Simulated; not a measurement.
# S_i (6-fold void) (−1) in a 56-atom cell of MgSc2S4 (Fd-3m), part 2 of 2

How does the lattice of MgSc2S4 (Fd-3m) respond to S_i (6-fold void) at charge −1, and which states lie at the filling edge? The model is a cell of 56 host atoms with 1 S put in.

Plane-wave PAW DFT, PBEsol; relaxation and single points of a defect supercell at fixed charge in a uniform background.

So far: Set-up; Geometry, PBEsol.

**2. Geometry, PBEsol (continued)**

Level of this step: plane-wave PAW DFT, PBEsol; relaxation of all atoms of a defect supercell at fixed charge in a uniform background.

Relaxation path (22 of 23):

```
step  energy less that of the first step (eV)  largest force component (eV/Å)
   1                                   0.0000                          2.8552
   2                                  -2.3200                          1.3675
   3                                  -3.1906                          0.3679
   4                                  -3.2842                          0.2671
   5                                  -3.4676                          0.5978
   6                                  -3.6474                          0.5403
   7                                  -3.8468                          0.3798
   8                                  -4.0428                          0.3822
   9                                  -4.2153                          0.2319
  10                                  -4.2527                          0.5802
  11                                  -4.2727                          0.1314
  13                                  -4.3390                          0.4436
  14                                  -4.3719                          0.3427
  15                                  -4.4618                          0.1509
  16                                  -4.4838                          0.2594
  17                                  -4.5058                          0.3634
  18                                  -4.5391                          0.4452
  19                                  -4.5929                          0.4736
  20                                  -4.6423                          0.1838
  21                                  -4.6538                          0.0623
  22                                  -4.6556                          0.0075
  23                                  -4.6556                          0.0075
```

The atoms that moved most (Å, from the sites as typed, ahead of the random displacement, the mean shift of all atoms taken out):

| atom | dx | dy | dz | length |
| --- | --- | --- | --- | --- |
| S57 | -1.196 | -0.764 | -0.413 | 1.479 |
| S49 | 0.070 | -1.029 | -0.412 | 1.110 |
| Sc21 | 0.041 | 0.244 | 0.027 | 0.249 |
| Sc9 | 0.037 | 0.016 | -0.188 | 0.193 |
| Mg1 | -0.101 | -0.081 | 0.142 | 0.192 |
| S38 | 0.007 | 0.164 | 0.041 | 0.170 |
| Sc17 | -0.140 | -0.027 | 0.064 | 0.157 |
| S53 | 0.022 | 0.121 | 0.064 | 0.139 |

The largest force component ends at 0.0075 eV/Å, within the tolerance of 0.02 eV/Å. The energy fell by 4.66 eV, counted from the randomly displaced start.

Neighbours of S57 at the end:

```
atom  distance (Å)
 S49         2.114
Sc21         2.523
 Mg1         2.544
Sc17         2.619
 S53         2.823
 S25         3.235
 Mg5         3.289
 S29         3.367
 S35         3.390
```

**3. Single point**

The relaxed structure is kept and the sampling changed to a 2×2×2 shifted mesh. This run also reports how far each state near the gap is spread, and the spin density at the nuclei.

The sampling is now a 2×2×2 shifted mesh.

qm1_M1.point/input.yaml

```yaml
crystal:
  checkpoint: "../qm1_M1.relax.run"
  host: checkpoint
total_charge: -1
basis:
  ecutwfc: 420
  xc_grid: 2
hamiltonian:
  xc: pbesol
kpoints:
  mp_grid: { grid: [2, 2, 2], shift: [0.5, 0.5, 0.5] }
magnetization:
  spin_polarized: true
  initial_magnetization: 1
  spin_locking: { lock_magnetization: hard }
scf:
  occupations: { method: fermi_dirac, width: 0.01 }
  max_iter: 100
output:
  forces: true
  eigenvalues: true
  charged_corrections:
    epsilon: 6.61
    static_epsilon: 15.67
    defect_position: [0.25, 0.25, 0.007651]
  eigenstates: { localisation: true }
  populations: true
  efg: {}
checkpoint:
  read: "../qm1_M1.relax.run"
  write: "../qm1_M1.point.run"
  compress: false
  write_wavefunctions: false
  write_every: 100000
```

Run with:

```console
$ dft run input.yaml --threads 4 --pin off --max-ram 14131MiB --backend cpu --events-out ev --progress --plain --runs-dir out
```

Numbers of over 12 decimals in the logs are rounded to 6 here.

Log:

```text
[...]
crystal.checkpoint: the structure is that of <dir>, a `relax` run, at its step 23: its result, under pbesol at a charge of -1 e; 57 atoms read, 0 with a starting moment; crystal.structure_sha256 for this input is
[...]
Crystal: 57 atoms, lattice volume = 1184.527 Å³
Basis set: ecut = 420 eV, 23031 PW (Γ), exchange–correlation on 144×144×144 points (8 copies of the dense FFT grid, shifted against one another)
Bands: 285, of which v1, the nominal top of the filled ones, is band 228 counted from 1 (227 counted from 0)
Symmetry: 1 space group operations
[...]
k-points: 4 of 8 (time reversal used)
[...]
Starting moments: Σ|m| = 1 μB on 57 of 57 sites; this step starts from the density that it was given
[...]
SCF iter   8: F=-78373.059414 eV  HF=-78373.059414 eV  |F-HF|=9.11e-9  |Δ(HF+E_count)|=   1.72e-8  Δρ=5.12e-7 (↑5.12e-7 ↓4.03e-7)  dr2=2.06e-8  dr2_m=1.56e-10  M=1.000 μB ∫|m|=1.072 μB  ethr=1.57e-11  ⟨swp⟩=3.0  Hψ=5324  notcnv=0
SCF 1 converged in 8 iterations: F = -78373.059414 eV  dr2 = 2.06e-8
[...]
SCF converged after 8 iterations
Stability checked in part: among states of this total moment the steps that led to this state did not find it unstable. No probe was made; neither looks for a lower state of another moment (fixed_total_moment; see scf.lower_state_search)
Magnetization: 1.0000 μB (228.0000 up, 227.0000 down)
Absolute magnetization: 1.0728 μB (∫|ρ↑−ρ↓|, with the PAW one-centre terms)
[...]
Per-site moments (μB) at R_I (Å): [(0.00568679, 0.991882), (0.00817681, 1.003604), (0.00689178, 1.001096), [... 54 left out ...]
Free energy (F): -78373.059414 eV
[...]
Internal energy: -78373.059248 eV  (E = F + TS)
E sigma→0 (E₀):  -78373.059331 eV
Entropy (-TS):   -0.000166 eV (-0.003 meV/atom)
Fermi energy:    7.966578 (↑ 8.004296, ↓ 7.120214) eV
[...]
--- Forces (eV/Å), atoms counted from 1 ---
  atom   1  Mg    -0.01341634    -0.00048106    -0.00727233
  atom   2  Mg     0.00204294     0.00119273    -0.00231973
  [... 1 atom left out ...]
  atom   4  Mg     0.00001831    -0.00208739     0.00153832
  atom   5  Mg    -0.00215503     0.00905480    -0.01515181
  [... 11 atoms left out ...]
  atom  17  Sc     0.00878403     0.02805503     0.03076134
  [... 3 atoms left out ...]
  atom  21  Sc     0.00725114    -0.02447985    -0.00901674
  [... 3 atoms left out ...]
  atom  25  S      0.01637905     0.00154995     0.00697035
  [... 3 atoms left out ...]
  atom  29  S     -0.02520637     0.00385957     0.01123737
  [... 19 atoms left out ...]
  atom  49  S     -0.07404632    -0.04402565    -0.10194822
  [... 3 atoms left out ...]
  atom  53  S      0.03533254    -0.02084611     0.06961057
  [... 3 atoms left out ...]
  atom  57  S      0.05165689     0.06884007     0.01679529
  max |Σ_I F_I| component: 2.76e-5 eV/Å
--- PAW observables at the nuclei: V_zz in 10²¹ V/m², potentials from the cell's mean, atoms counted from 1 ---
  atom   1  Mg V_zz =    +1.547604   η = 0.3457   by run symmetry: allowed
            electrostatic potential = -1100.779012 V   contact ρ = 7763.385767 e/Å³   contact ρ_s (e/Å³): all electrons +0.269859, valence +0.267225
  [... 4 lines on atoms farther from the defect left out ...]
  atom   4  Mg V_zz =    +0.125943   η = 0.3320   by run symmetry: allowed
[...]
atom   5  Mg V_zz =    -0.341945   η = 0.9465   by run symmetry: allowed
[...]
atom  17  Sc V_zz =    +1.015708   η = 0.9643   by run symmetry: allowed
[...]
atom  21  Sc V_zz =    -1.022222   η = 0.5513   by run symmetry: allowed
[...]
atom  25  S  V_zz =    +2.088492   η = 0.8993   by run symmetry: allowed
[...]
atom  29  S  V_zz =    +1.981597   η = 0.4932   by run symmetry: allowed
[...]
atom  49  S  V_zz =   +22.125665   η = 0.1154   by run symmetry: allowed
[...]
atom  53  S  V_zz =    -1.912809   η = 0.3487   by run symmetry: allowed
[...]
atom  57  S  V_zz =   +22.411967   η = 0.1315   by run symmetry: allowed
[...]
--- Charged-cell corrections in eV (Makov–Payne, q = -1.000 e, ε = 6.610 of the electrons, 15.670 with the ions) ---
[...]
E_corr1          = +0.292086  (monopole, q²α_M/2εL)
  F Makov-Payne    = n/a  (the rows are of the electrons' constant alone; dft place-levels tells what screens the charge)
[...]
--- Band table (eV; the first three rows and the last of 8) ---
[...]
[... further k-points left out ...]
--- Löwdin populations: 57 sites ---
  site symbol       q [e]    m [muB]
     0     Mg      8.5549     0.0145
     1     Mg      8.5774     0.0187
  [... 1 atom left out ...]
     3     Mg      8.5749     0.0149
     4     Mg      8.5761     0.0172
  [... 11 atoms left out ...]
    16     Sc     10.2432     0.0644
  [... 3 atoms left out ...]
    20     Sc     10.2347     0.0612
  [... 3 atoms left out ...]
    24      S      6.6868    -0.0009
  [... 3 atoms left out ...]
    28      S      6.7229     0.0002
  [... 19 atoms left out ...]
    48      S      6.3035     0.0006
  [... 3 atoms left out ...]
    52      S      6.6647    -0.0011
  [... 3 atoms left out ...]
    56      S      6.3096     0.0007
  spilling = 0.005346 (of n_electrons = 455.000000)
```

Elapsed: 2.9 min, on 4 threads of Arm Neoverse V2, shared host; peak memory 6.3 GiB; 11 min of CPU time.

The column dr2 measures how far the density is from self-consistency, as an energy; F and HF (Harris–Foulkes) agree once it is small.

Under PBEsol at a 2×2×2 shifted mesh the largest force component on this structure is 0.10 eV/Å, so it isn't at rest in these settings.

From eigenstates.tsv, first k-point; energies on the run's zero. The participation number counts the atoms that a state is spread over, of 57; bands count from 0.

| spin | band | energy (eV) | occupation | participation | largest share on | share |
| --- | --- | --- | --- | --- | --- | --- |
| down | 221 | 5.639 | 1.00 | 33.6 | S44 | 0.07 |
| down | 222 | 5.709 | 1.00 | 28.9 | S54 | 0.07 |
| down | 223 | 5.727 | 1.00 | 26.8 | S49 | 0.09 |
| down | 224 | 5.935 | 1.00 | 34.9 | S42 | 0.05 |
| down | 225 | 5.968 | 1.00 | 37.1 | S32 | 0.04 |
| down | 226 | 6.149 | 1.00 | 10.1 | S57 | 0.20 |
| down | 227 | 8.001 | 0.00 | 38.0 | Sc9 | 0.05 |
| down | 228 | 8.091 | 0.00 | 29.2 | Sc22 | 0.07 |
| down | 229 | 8.167 | 0.00 | 25.0 | Sc23 | 0.08 |
| down | 230 | 8.264 | 0.00 | 31.0 | Sc17 | 0.07 |
| down | 231 | 8.290 | 0.00 | 30.9 | Sc15 | 0.07 |
| up | 222 | 5.703 | 1.00 | 29.3 | S54 | 0.07 |
| up | 223 | 5.721 | 1.00 | 27.4 | S49 | 0.09 |
| up | 224 | 5.931 | 1.00 | 34.9 | S42 | 0.05 |
| up | 225 | 5.963 | 1.00 | 37.1 | S42 | 0.04 |
| up | 226 | 6.143 | 1.00 | 10.2 | S57 | 0.20 |
| up | 227 | 7.936 | 1.00 | 37.5 | Sc9 | 0.06 |
| up | 228 | 8.066 | 0.00 | 28.8 | Sc22 | 0.07 |
| up | 229 | 8.142 | 0.00 | 24.8 | Sc23 | 0.09 |
| up | 230 | 8.221 | 0.00 | 30.1 | Sc17 | 0.07 |
| up | 231 | 8.252 | 0.00 | 31.0 | Sc15 | 0.07 |
| up | 232 | 8.337 | 0.00 | 27.9 | Sc13 | 0.07 |

Under PBEsol at the first k-point of a 2×2×2 shifted mesh, the highest filled state is spin up, spread over 37 of 57 atoms, and the lowest empty one, 0.07 eV above it, is spin down, spread over 38 of 57 atoms.

Valence electrons by atom (Löwdin), nearest atoms first, with the excess over far atoms of the same element, which can also hold differences between inequivalent host sites (the log counts sites from 0):

| atom | distance from the centre (Å) | electrons | excess |
| --- | --- | --- | --- |
| S57 | 1.47 | 6.310 | -0.399 |
| Sc17 | 2.24 | 10.243 | 0.032 |
| S29 | 2.33 | 6.723 | 0.015 |
| S53 | 2.40 | 6.665 | -0.044 |
| S25 | 2.42 | 6.687 | -0.022 |
| Sc21 | 2.45 | 10.235 | 0.024 |
| Mg5 | 2.53 | 8.576 | 0.000 |
| S49 | 3.18 | 6.304 | -0.405 |

The atoms' spheres hold 0.53 of the 1 μB, none over 0.04 μB.

Contact couplings A = (2/3) μ0 ge μB gN μN ρs / (2S h), for each element's most abundant magnetic isotope:

| atom | isotope | distance from the centre (Å) | contact spin density (e/Å³) | A (MHz) |
| --- | --- | --- | --- | --- |
| Mg2 | 25Mg | 6.44 | 0.378 | -15.4 |
| Mg6 | 25Mg | 5.88 | 0.353 | -14.3 |
| Mg5 | 25Mg | 2.53 | 0.349 | -14.1 |
| Mg8 | 25Mg | 7.91 | 0.328 | -13.3 |
| Mg3 | 25Mg | 6.42 | 0.320 | -13.0 |
| Mg4 | 25Mg | 3.78 | 0.313 | -12.7 |
| Mg7 | 25Mg | 5.92 | 0.293 | -11.9 |
| Mg1 | 25Mg | 3.87 | 0.270 | -10.9 |
| Sc19 | 45Sc | 5.72 | 0.0250 | 4.0 |
| Sc11 | 45Sc | 4.37 | 0.0237 | 3.8 |

From the caveats of place-levels on the PBEsol run of this state at a 2×2×2 shifted mesh, each cut to its opening words:

- charge −1 (1 μB): it parts from the run at its places by a charge that spreads by about 5.1 Å along one vector (1.8 Å or more is wide), by its potential at epsilon 6.61, taken [...]
- charge −1 (1 μB): a band-filling correction moves a carrier to the host's band edge, which changes its energy by -0.397 eV
- charge −1 (1 μB): its displacements don't fall off away from the defect: farther atoms stand 0.031 Å off the host's places

**4. Outcome**

| Property | Result |
| --- | --- |
| charge | −1 |
| total moment | 1.00 μB, locked in the input |
| energy gained in the first finished relaxation of this state as set up | 4.66 eV, from the start as set up |
| largest displacement from the places given at the start | 1.48 Å |
| neighbours of S57 | S 2.11, Sc 2.52, Mg 2.54, Sc 2.62, S 2.82, S 3.23, Mg 3.29 Å |
| highest filled state at the first k-point | spin up, spread over 37 of 57 atoms |
| lowest empty state at the first k-point | 0.07 eV above it, spin down, spread over 38 of 57 atoms |

What this shows: At charge −1 the cell relaxes by 4.66 eV from its start (a figure that depends in part on that start) in its first finished relaxation; after the last one (PBEsol) atoms stand up to 1.48 Å from the places given at the start; at the first k-point the highest filled state is spread over 37 of 57 atoms and the lowest empty one lies 0.07 eV above it. place-levels (PBEsol) holds charge −1 at 1 μB, and puts (0/−1) at 1.48 eV (with band filling) and (−1/−2) at 2.23 eV (with band filling) above the valence top, with a gap of 1.46 eV. The energy fell by 4.656 eV from the randomly displaced start; against the sites as typed, S57 ends farthest off, by 1.48 Å, once the mean shift is taken out. S57 ends 1.47 Å from where it was put, so the defect's name tells the start alone. Against a neutral run at the same places, place-levels reads the difference in charge as wide (5.11 Å where it is widest against the cell, wide from 1.83 Å); the carrier so read can be that of either run. Under PBEsol at a 2×2×2 shifted mesh, the place-levels run that reads this state adds a band-filling term of -0.40 eV, which it does where it finds carriers beyond a band edge of the host. Under PBEsol the spin or a carrier reads as spread out; as far as it is, those hyperfine couplings shrink as the cell grows and aren't those of a centre alone. What this leaves open: PBEsol makes the gap too small and tends to spread out bound carriers; force components of up to 0.10 eV/Å remain in a run at the final settings.

[Logs are printed without paths, hosts, clocks, repeated set-up lines and the standing remarks that a program may print on its own settings, such as how far it seeks lower states.]

[Hosts, paths, dates, database ids (printed as entryN), source tags and the programs' standing remarks are cut or masked in the printed files.]

[A defect's name tells the site on which it was built; relaxed atoms can leave that site.]

[For some hosts the program warned that the k-mesh of the response run may be too coarse for force constants and the static dielectric constant; such warnings are not shown here.]
